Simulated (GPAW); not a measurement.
# Energy-loss spectra of SiC (Moissanite) at finite momentum

Aim: the loss function of SiC (Moissanite) against energy and momentum transfer, as electron energy-loss or inelastic X-ray scattering sees it.

Calculated with GPAW 26.7.0; DFT, PBE, plane-wave PAW (GPAW data sets), scalar-relativistic, RPA, finite momentum transfer.

## Step 1: The structure

Symmetry: P6_3mc, No. 186, hexagonal system. Conventional cell: a = 3.076 Å, b = 3.076 Å, c = 5.048 Å, α = 90.00°, β = 90.00°, γ = 120.00°. Nearest to Si lie 4 C at 1.87 to 1.94 Å. Nearest to C lie 4 Si at 1.87 to 1.94 Å. Farther neighbours are not listed.

As a file:

```cif
data_structure
_symmetry_space_group_name_H-M 'P 1'
_symmetry_Int_Tables_number 1
_cell_length_a 3.0760
_cell_length_b 3.0760
_cell_length_c 5.0480
_cell_angle_alpha 90.000
_cell_angle_beta 90.000
_cell_angle_gamma 120.000
_cell_volume 41.36
loop_
_atom_site_label
_atom_site_type_symbol
_atom_site_fract_x
_atom_site_fract_y
_atom_site_fract_z
_atom_site_occupancy
Si1 Si 0.66667 0.33333 0.50000 1
Si2 Si 0.33333 0.66667 0.00000 1
C3 C 0.66667 0.33333 0.88500 1
C4 C 0.33333 0.66667 0.38500 1
```

## Step 2: Ground state

First the ground state: is it a metal or has it a gap?

This step: DFT, PBE, plane-wave PAW (GPAW data sets), scalar-relativistic, ground state (GPAW 26.7.0).

The input, gs.py:

```python
from ase import Atoms
from ase.dft.bandgap import bandgap
from gpaw import GPAW, PW, FermiDirac

atoms = Atoms(['Si', 'Si', 'C', 'C'],
              cell=[[3.076000000000, 0.000000000000, 0.000000000000],
                    [-1.538000000000, 2.663894142000, 0.000000000000],
                    [0.000000000000, 0.000000000000, 5.048000000000]],
              scaled_positions=[[0.666666666700, 0.333333333300, 0.500000000000],
                                [0.333333333300, 0.666666666700, 0.000000000000],
                                [0.666666666700, 0.333333333300, 0.885000000000],
                                [0.333333333300, 0.666666666700, 0.385000000000]],
              pbc=[True, True, True])
atoms.calc = GPAW(mode=PW(500), xc='PBE', kpts={'size': (12, 12, 5), 'gamma': True},
                  occupations=FermiDirac(0.05), maxiter=150, txt='gs.txt')
print('energy (eV)', atoms.get_potential_energy())
print('Fermi level (eV)', atoms.calc.get_fermi_level())
print('valence electrons', atoms.calc.get_number_of_electrons())
print('gap (eV)', bandgap(atoms.calc, output=None)[0])
print('direct gap (eV)', bandgap(atoms.calc, direct=True, output=None)[0])
atoms.calc.write('gs.gpw')
```

Command:

```
OMP_NUM_THREADS=1 python gs.py
```

Numbers of over 12 decimals in the logs are rounded to 6 here.

Output:

```text
__  _  _
 | _ |_)|_||  |
 |__||  | ||/\| - 26.7.0

Versions:
  Python: 3.12.14
  ASE:    3.29.0
  Numpy:  2.5.5
  Scipy:  1.18.1
  Libxc:  7.0.0

Input parameters:
  mode=PW(ecut=500.0),
  kpts=MonkhorstPack(size=(12, 12, 5), gamma=True),
  maxiter=150,
  occupations=Occupations(name='fermi-dirac', width=0.05, fixmagmom=False),
  xc=XC(name='PBE')

Diagonalizing LCAO Hamiltonian
Converting LCAO to pw mode

           C
[...]
|         12 |        16.104 |     0.000 |
|         13 |        17.246 |     0.000 |

Gap: 2.315 eV
Transition (v -> c):
  (s=0, k=0, n=7, [-0.00, -0.00, 0.00]) -> (s=0, k=39, n=8, [0.33, 0.33, 0.00])
Direct/indirect transitions are different
Direct gap: 4.070 eV
Transition at: (s=0, k=78, n=7, [0.50, 0.50, 0.00])

--- standard output ---
energy (eV) -29.882363
Fermi level (eV) 9.894104
valence electrons 16.0
gap (eV) 2.315466
direct gap (eV) 4.069880
[key lines of the parts left out:]
Converged in 8 steps
Free energy:     -29.882363
dipole moment: (0.000011, -0.000010, -8.909883)  # |e|*Ang
```

It took 29 s on 1 thread of Arm Neoverse N1, shared host; peak memory 0.16 GiB.

Numbers from this step:

```
energy                 : -29.88 eV
Fermi energy           : 9.894 eV
gap on the k-mesh      : 2.315 eV
direct gap on the mesh : 4.070 eV
electrons              : 16
```

There is a gap, 2.32 eV on this mesh (points off the mesh can give less).

## Step 3: Bands for the response

The response needs many more empty bands than the density does.

This step: DFT, PBE, plane-wave PAW (GPAW data sets), scalar-relativistic, bands at fixed density (GPAW 26.7.0).

The input, nscf.py:

```python
from ase.dft.bandgap import bandgap
from gpaw import GPAW, FermiDirac

calc = GPAW('gs.gpw').fixed_density(kpts={'size': (15, 15, 8), 'gamma': True}, nbands=50, convergence={'bands': 44},
                                    occupations=FermiDirac(0.001), txt='nscf.txt')
print('gap (eV)', bandgap(calc, output=None)[0])
print('direct gap (eV)', bandgap(calc, direct=True, output=None)[0])
print('top band over the Fermi level (eV)', min(calc.get_eigenvalues(kpt=k)[43] for k in range(len(calc.get_ibz_k_points()))) - calc.get_fermi_level())
calc.write('full.gpw', mode='all')
```

Command:

```
OMP_NUM_THREADS=1 python nscf.py
```

Output:

```text
Diagonalizing LCAO Hamiltonian
Converting LCAO to pw mode
convergence criteria:
- Maximum integral of absolute [eigenst]ate change: 4e-08 eV^2 / valence electron
maximum number of iterations: 150

SCF iterations
|iter     |      energy | eigst |  dens |
|iter:   1||             | +3.78 |       |
|iter:   2||             | +2.58 |       |
|iter:   3||             | +1.55 |       |
[...]
|iter:  11||             | -6.77 |       |
|iter:  12||             | -7.31 |       |
|iter:  13||             | -7.85c|       |
SCF steps: 13
  __  _  _
 | _ |_)|_||  |
 |__||  | ||/\| - 26.7.0

Versions:
  Python: 3.12.14
  ASE:    3.29.0
  Numpy:  2.5.5
  Scipy:  1.18.1
  Libxc:  7.0.0

Input parameters:
  mode=PW(ecut=500.0),
  convergence={'bands': 44},
  gpts=array([16, 16, 27]),
  kpts=MonkhorstPack(size=(15, 15, 8), gamma=True),
  maxiter=150,
  nbands=50,
  occupations=Occupations(name='fermi-dirac', width=0.001, fixmagmom=False),
  parallel={},
  xc=XC(name='PBE')

--- standard output ---
gap (eV) 2.315466
direct gap (eV) 4.082890
top band over the Fermi level (eV) 38.129006
```

Elapsed: 5.2 min, on 1 thread; peak memory 0.35 GiB.

This step gave:

| Quantity | Value |
| --- | --- |
| direct gap on the mesh | 4.083 eV |

## Step 4: Loss at finite momentum

The inverse dielectric function at finite momentum is what electrons and inelastic X-rays measure.

This step: DFT, PBE, plane-wave PAW (GPAW data sets), scalar-relativistic, RPA, finite momentum transfer (GPAW 26.7.0).

The input, eels.py:

```python
import numpy as np
from gpaw.response.df import DielectricFunction

df = DielectricFunction('full.gpw', frequencies={'type': 'nonlinear', 'domega0': 0.03, 'omega2': 8},
                        ecut=60,
                        eta=0.2,
                        nbands=44,
                        txt='df.txt')
for i, q_c in enumerate([[0.0666666667, 0.0000000000, 0.0000000000], [0.1333333333, 0.0000000000, 0.0000000000], [0.2000000000, 0.0000000000, 0.0000000000], [0.2666666667, 0.0000000000, 0.0000000000], [0.3333333333, 0.0000000000, 0.0000000000], [0.4000000000, 0.0000000000, 0.0000000000]]):
    df.get_eels_spectrum(xc='RPA', q_c=np.array(q_c), filename=f'eels_{i}.csv')
```

Command:

```
OMP_NUM_THREADS=1 python eels.py
```

Output:

```text
Using integrator: PointIntegrator
NonLinearFrequencyDescriptor(from 0.000 to 59.990 eV, 488 points)
Nonperiodic BCs:  [False False False]
Using integrator: PointIntegrator
NonLinearFrequencyDescriptor(from 0.000 to 59.990 eV, 488 points)
Nonperiodic BCs:  [False False False]

Calculating chi0 body with:
    Ground state adapter containing:
    Number of spins: 1
    Number of kpoints: 1800
    Number of irreducible kpoints: 192
    Number of completely occupied states: 8
    Number of partially occupied states: 8

    Linear response parametrization:
    q_c: [0.0666666667, 0.0, 0.0]
    Number of frequency points: 488
    Planewave cutoff: 60.0
    Number of bands: 44
    Number of planewaves: 39
    Broadening (eta): 0.2

Integrating chi0 body.

Symmetries of q_c:
    Direct symmetries (Uq -> q): 2
    Indirect symmetries (TUq -> q): 0
In total 2 allowed symmetries.

960 groups of equivalent kpoints. 46.666667% reduction.

Integral kind: spectral function
```

The job ended after 6.1 min (1 thread; peak memory 0.26 GiB).

Numbers from this step:

```
centre of weight of the strongest loss peak in the window : 22.40 eV
```

The momentum lies along (0.87, 0.50, 0.00). The loss function −Im 1/ε(q,E) by energy loss; read off at these points:

```
energy loss (eV)  q = 0.16 Å⁻¹  q = 0.31 Å⁻¹  q = 0.47 Å⁻¹  q = 0.63 Å⁻¹  q = 0.79 Å⁻¹  q = 0.94 Å⁻¹
             0.0             0             0             0             0             0             0
             1.0        9.2e-4        9.1e-4        8.9e-4        8.8e-4        8.7e-4        8.6e-4
             2.0       0.00192       0.00189       0.00188       0.00188       0.00190       0.00191
             3.0       0.00314       0.00313       0.00318       0.00336       0.00369       0.00415
             4.0       0.00505       0.00542       0.00653       0.00995        0.0151        0.0177
             5.0        0.0137        0.0177        0.0235        0.0273        0.0318        0.0319
             6.0        0.0313        0.0349        0.0361        0.0384        0.0412        0.0406
             7.0        0.0664        0.0576        0.0578        0.0623        0.0638        0.0604
             8.0        0.0876        0.0892        0.0697        0.0683        0.0719        0.0735
             9.0         0.106        0.0984        0.0930        0.0813        0.0865        0.0915
            10.0         0.125         0.121         0.119         0.120         0.113         0.112
            11.0         0.160         0.152         0.148         0.132         0.137         0.138
            12.0         0.200         0.195         0.181         0.163         0.158         0.158
            13.0         0.243         0.223         0.208         0.200         0.178         0.181
            14.0         0.275         0.270         0.247         0.243         0.226         0.210
            15.0         0.336         0.324         0.319         0.289         0.267         0.250
            16.0         0.405         0.406         0.399         0.373         0.352         0.325
            17.0         0.513         0.496         0.502         0.477         0.436         0.411
            18.0         0.713         0.689         0.681         0.672         0.634         0.572
            19.0         0.988         0.989         0.974         0.921         0.834         0.740
            20.0          1.56          1.53          1.43          1.33          1.22          1.09
            21.0          2.99          2.63          2.22          1.89          1.65          1.34
            22.0          4.04          3.56          2.97          2.27          1.74          1.49
            22.2          3.82          3.53          2.98          2.32          1.74          1.47
            23.0          3.01          3.00          2.83          2.47          1.92          1.43
            24.0          2.53          2.64          2.67          2.51          2.16          1.65
            24.3          2.52          2.62          2.63          2.54          2.20          1.64
            25.0          2.32          2.36          2.43          2.43          2.21          1.83
            26.0          1.74          1.74          1.92          1.97          2.06          1.97
            27.0          1.11          1.22          1.42          1.62          1.81          1.86
            28.0         0.825         0.884          1.03          1.22          1.49          1.65
            29.0         0.610         0.671         0.771         0.891          1.10          1.34
            30.0         0.539         0.574         0.615         0.723         0.886          1.07
            31.0         0.420         0.448         0.498         0.590         0.708         0.837
            32.0         0.381         0.402         0.441         0.494         0.571         0.721
            33.0         0.326         0.349         0.377         0.430         0.524         0.625
            34.0         0.314         0.322         0.347         0.399         0.480         0.589
            35.0         0.277         0.299         0.338         0.391         0.451         0.546
            36.0         0.262         0.288         0.332         0.374         0.433         0.494
```

The loss function −Im 1/ε(q,E) (q = 0.16 Å⁻¹) has its highest peak at 21.9 eV.

## Step 5: Loss with ALDA

The adiabatic LDA kernel adds short-range exchange and correlation to the response; in crystals it binds no excitons.

This step: DFT, PBE, plane-wave PAW (GPAW data sets), scalar-relativistic, linear-response TDDFT with the ALDA kernel, finite momentum transfer (GPAW 26.7.0).

eels.py: that of step 4 with these lines changed.

```diff
@@ -9,2 +9,2 @@
 for i, q_c in enumerate([[0.0666666667, 0.0000000000, 0.0000000000], [0.1333333333, 0.0000000000, 0.0000000000], [0.2000000000, 0.0000000000, 0.0000000000], [0.2666666667, 0.0000000000, 0.0000000000], [0.3333333333, 0.0000000000, 0.0000000000], [0.4000000000, 0.0000000000, 0.0000000000]]):
-    df.get_eels_spectrum(xc='RPA', q_c=np.array(q_c), filename=f'eels_{i}.csv')
+    df.get_eels_spectrum(xc='ALDA', q_c=np.array(q_c), filename=f'eels_{i}.csv')
```

Command:

```
OMP_NUM_THREADS=1 python eels.py
```

Output:

```text
Using integrator: PointIntegrator
NonLinearFrequencyDescriptor(from 0.000 to 59.990 eV, 488 points)
Nonperiodic BCs:  [False False False]
Using integrator: PointIntegrator
NonLinearFrequencyDescriptor(from 0.000 to 59.990 eV, 488 points)
Nonperiodic BCs:  [False False False]

Calculating chi0 body with:
    Ground state adapter containing:
    Number of spins: 1
    Number of kpoints: 1800
    Number of irreducible kpoints: 192
    Number of completely occupied states: 8
    Number of partially occupied states: 8

    Linear response parametrization:
    q_c: [0.0666666667, 0.0, 0.0]
    Number of frequency points: 488
    Planewave cutoff: 60.0
    Number of bands: 44
    Number of planewaves: 39
    Broadening (eta): 0.2

Integrating chi0 body.

Symmetries of q_c:
    Direct symmetries (Uq -> q): 2
    Indirect symmetries (TUq -> q): 0
In total 2 allowed symmetries.

960 groups of equivalent kpoints. 46.666667% reduction.

Integral kind: spectral function
```

Run time: 6.4 min. Hardware: 1 thread; peak memory 0.43 GiB.

Read-outs, printed or worked out from the files:

| Quantity | Value |
| --- | --- |
| centre of weight of the strongest loss peak in the window | 22.41 eV |

The momentum lies along (0.87, 0.50, 0.00). Table of loss function −Im 1/ε(q,E) by energy loss; read off at these points:

```csv
energy loss (eV),q = 0.16 Å⁻¹,q = 0.31 Å⁻¹,q = 0.47 Å⁻¹,q = 0.63 Å⁻¹,q = 0.79 Å⁻¹,q = 0.94 Å⁻¹
0.0,0,0,0,0,0,0
2.0,0.00192,0.00191,0.00191,0.00195,0.00201,0.00206
4.0,0.00503,0.00545,0.00668,0.0104,0.0160,0.0191
6.0,0.0312,0.0352,0.0372,0.0405,0.0440,0.0443
8.0,0.0863,0.0893,0.0711,0.0707,0.0757,0.0794
10.0,0.121,0.120,0.122,0.126,0.121,0.122
12.0,0.194,0.191,0.181,0.169,0.168,0.174
14.0,0.265,0.265,0.249,0.250,0.239,0.231
16.0,0.393,0.400,0.403,0.389,0.384,0.365
18.0,0.695,0.682,0.690,0.702,0.689,0.637
20.0,1.55,1.53,1.46,1.39,1.30,1.21
22.0,4.17,3.68,3.10,2.40,1.86,1.62
23.3,3.04,3.03,2.96,2.73,2.19,1.61
24.0,2.63,2.75,2.78,2.63,2.28,1.76
26.0,1.73,1.73,1.89,1.95,2.08,2.07
28.0,0.833,0.882,1.02,1.20,1.45,1.60
30.0,0.577,0.598,0.629,0.724,0.871,1.03
32.0,0.399,0.417,0.452,0.500,0.572,0.709
34.0,0.336,0.341,0.363,0.410,0.485,0.580
36.0,0.272,0.297,0.334,0.368,0.419,0.466
```

The centre of weight of the strongest loss peak stays at 22.4 eV, at about the same cost with the bands' step included (this step alone took 6.4 min, against 6.1 min).

## Step 6: Summary of results

| Item | Value |
| --- | --- |
| centre of weight of the strongest loss peak in the window (loss at finite momentum, q = 0.16 per Å) | 22.4 eV |
| centre of weight of the strongest loss peak in the window (loss with ALDA, q = 0.16 per Å) | 22.4 eV |

**Reading.** The centre of weight of the loss peak changes by under 1 % in “loss with ALDA”. At q = 0.16 Å⁻¹ the loss function has distinct maxima near 21.9 eV. Loss at finite momentum: the centre of weight of the main loss peak, taken over the points above half height, moves from 22.4 eV at q = 0.16 Å⁻¹ to 25.3 eV at 0.94 Å⁻¹. Loss with ALDA: the centre of weight of the main loss peak, taken over the points above half height, moves from 22.4 eV at q = 0.16 Å⁻¹ to 24.2 eV at 0.79 Å⁻¹. Heights and fine structure depend on the k-mesh and the broadening typed. The window ends at 36 eV, and stronger loss can lie above it. Excitons are missing, and the PBE gap sets the onset of loss too low as a rule.

[Machine, clock and banner lines and Python warnings are left out of the logs.]

[Logs are printed without paths, hosts, clocks, repeated set-up lines and the standing remarks that a program may print on its own settings, such as how far it seeks lower states.]

[Hosts, paths, dates, database ids (printed as entryN), source tags and the programs' standing remarks are cut or masked in the printed files.]
